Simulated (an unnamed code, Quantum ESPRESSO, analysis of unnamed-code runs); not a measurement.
# Calculated records

### A hop of Na in Na2CrO4 (Cmcm), charge −1 (Quantum ESPRESSO)

The cell holds 55 atoms: 15 Na, 8 Cr and 32 O. Cell: a = 11.628 Å, b = 9.203 Å, c = 10.917 Å, α = 70.0°, β = 48.1°, γ = 61.9°. It derives from Na2CrO4 (space group Cmcm). Nearest the centre at fractional (0.359, 0.516, 0.734): Na9 at 1.63 Å, O53 at 1.70 Å, O37 at 2.07 Å, O31 at 2.51 Å, O43 at 2.85 Å, Cr21 at 2.86 Å, Cr20 at 2.98 Å, O24 at 3.08 Å. The cell carries charge −1.

```yaml
method: Quantum ESPRESSO plane-wave DFT, PBEsol, GBRV 1.5 PBEsol potentials; relaxation of all atoms of a defect supercell at fixed charge in a uniform background (and 1 further level or step)
program: Quantum ESPRESSO 7.5
settings_of_one_run: cutoff 544.228 eV, 224 bands, valence Na: 9.0, O: 6.0, Cr: 14.0 e, potential kinds Na: us, O: us, Cr: us, k points one point (1/4, 1/4, 1/4)
cost: 3 runs, 87 min in all on 16 MPI ranks of Arm Neoverse N1, shared host (the runs of this entry)
notes: The cell carries charge −1 in a uniform background. The program’s warnings: negative rho. With an assumed prefactor of 1e13 per second it gives one hop a second along this one path at about 240 K; whether such hops link up through the crystal wasn’t checked.
barrier_forward: 0.62 eV
barrier_backward: 0.25 eV
end_less_start: 0.37 eV
hop_length: 3.47 Å
band_iterations_as_the_log_counts_them: 6
```

The top of the band lies 0.62 eV above the start and 0.25 eV above the end. The ends differ by 0.37 eV, so they aren't like places or like states; the smaller barrier is only the way out of the higher one.

[Logs are printed without paths, hosts, clocks, repeated set-up lines and the standing remarks that a program may print on its own settings, such as how far it seeks lower states.]

[Hosts, paths, dates, database ids (printed as entryN), source tags and the programs' standing remarks are cut or masked in the printed files.]
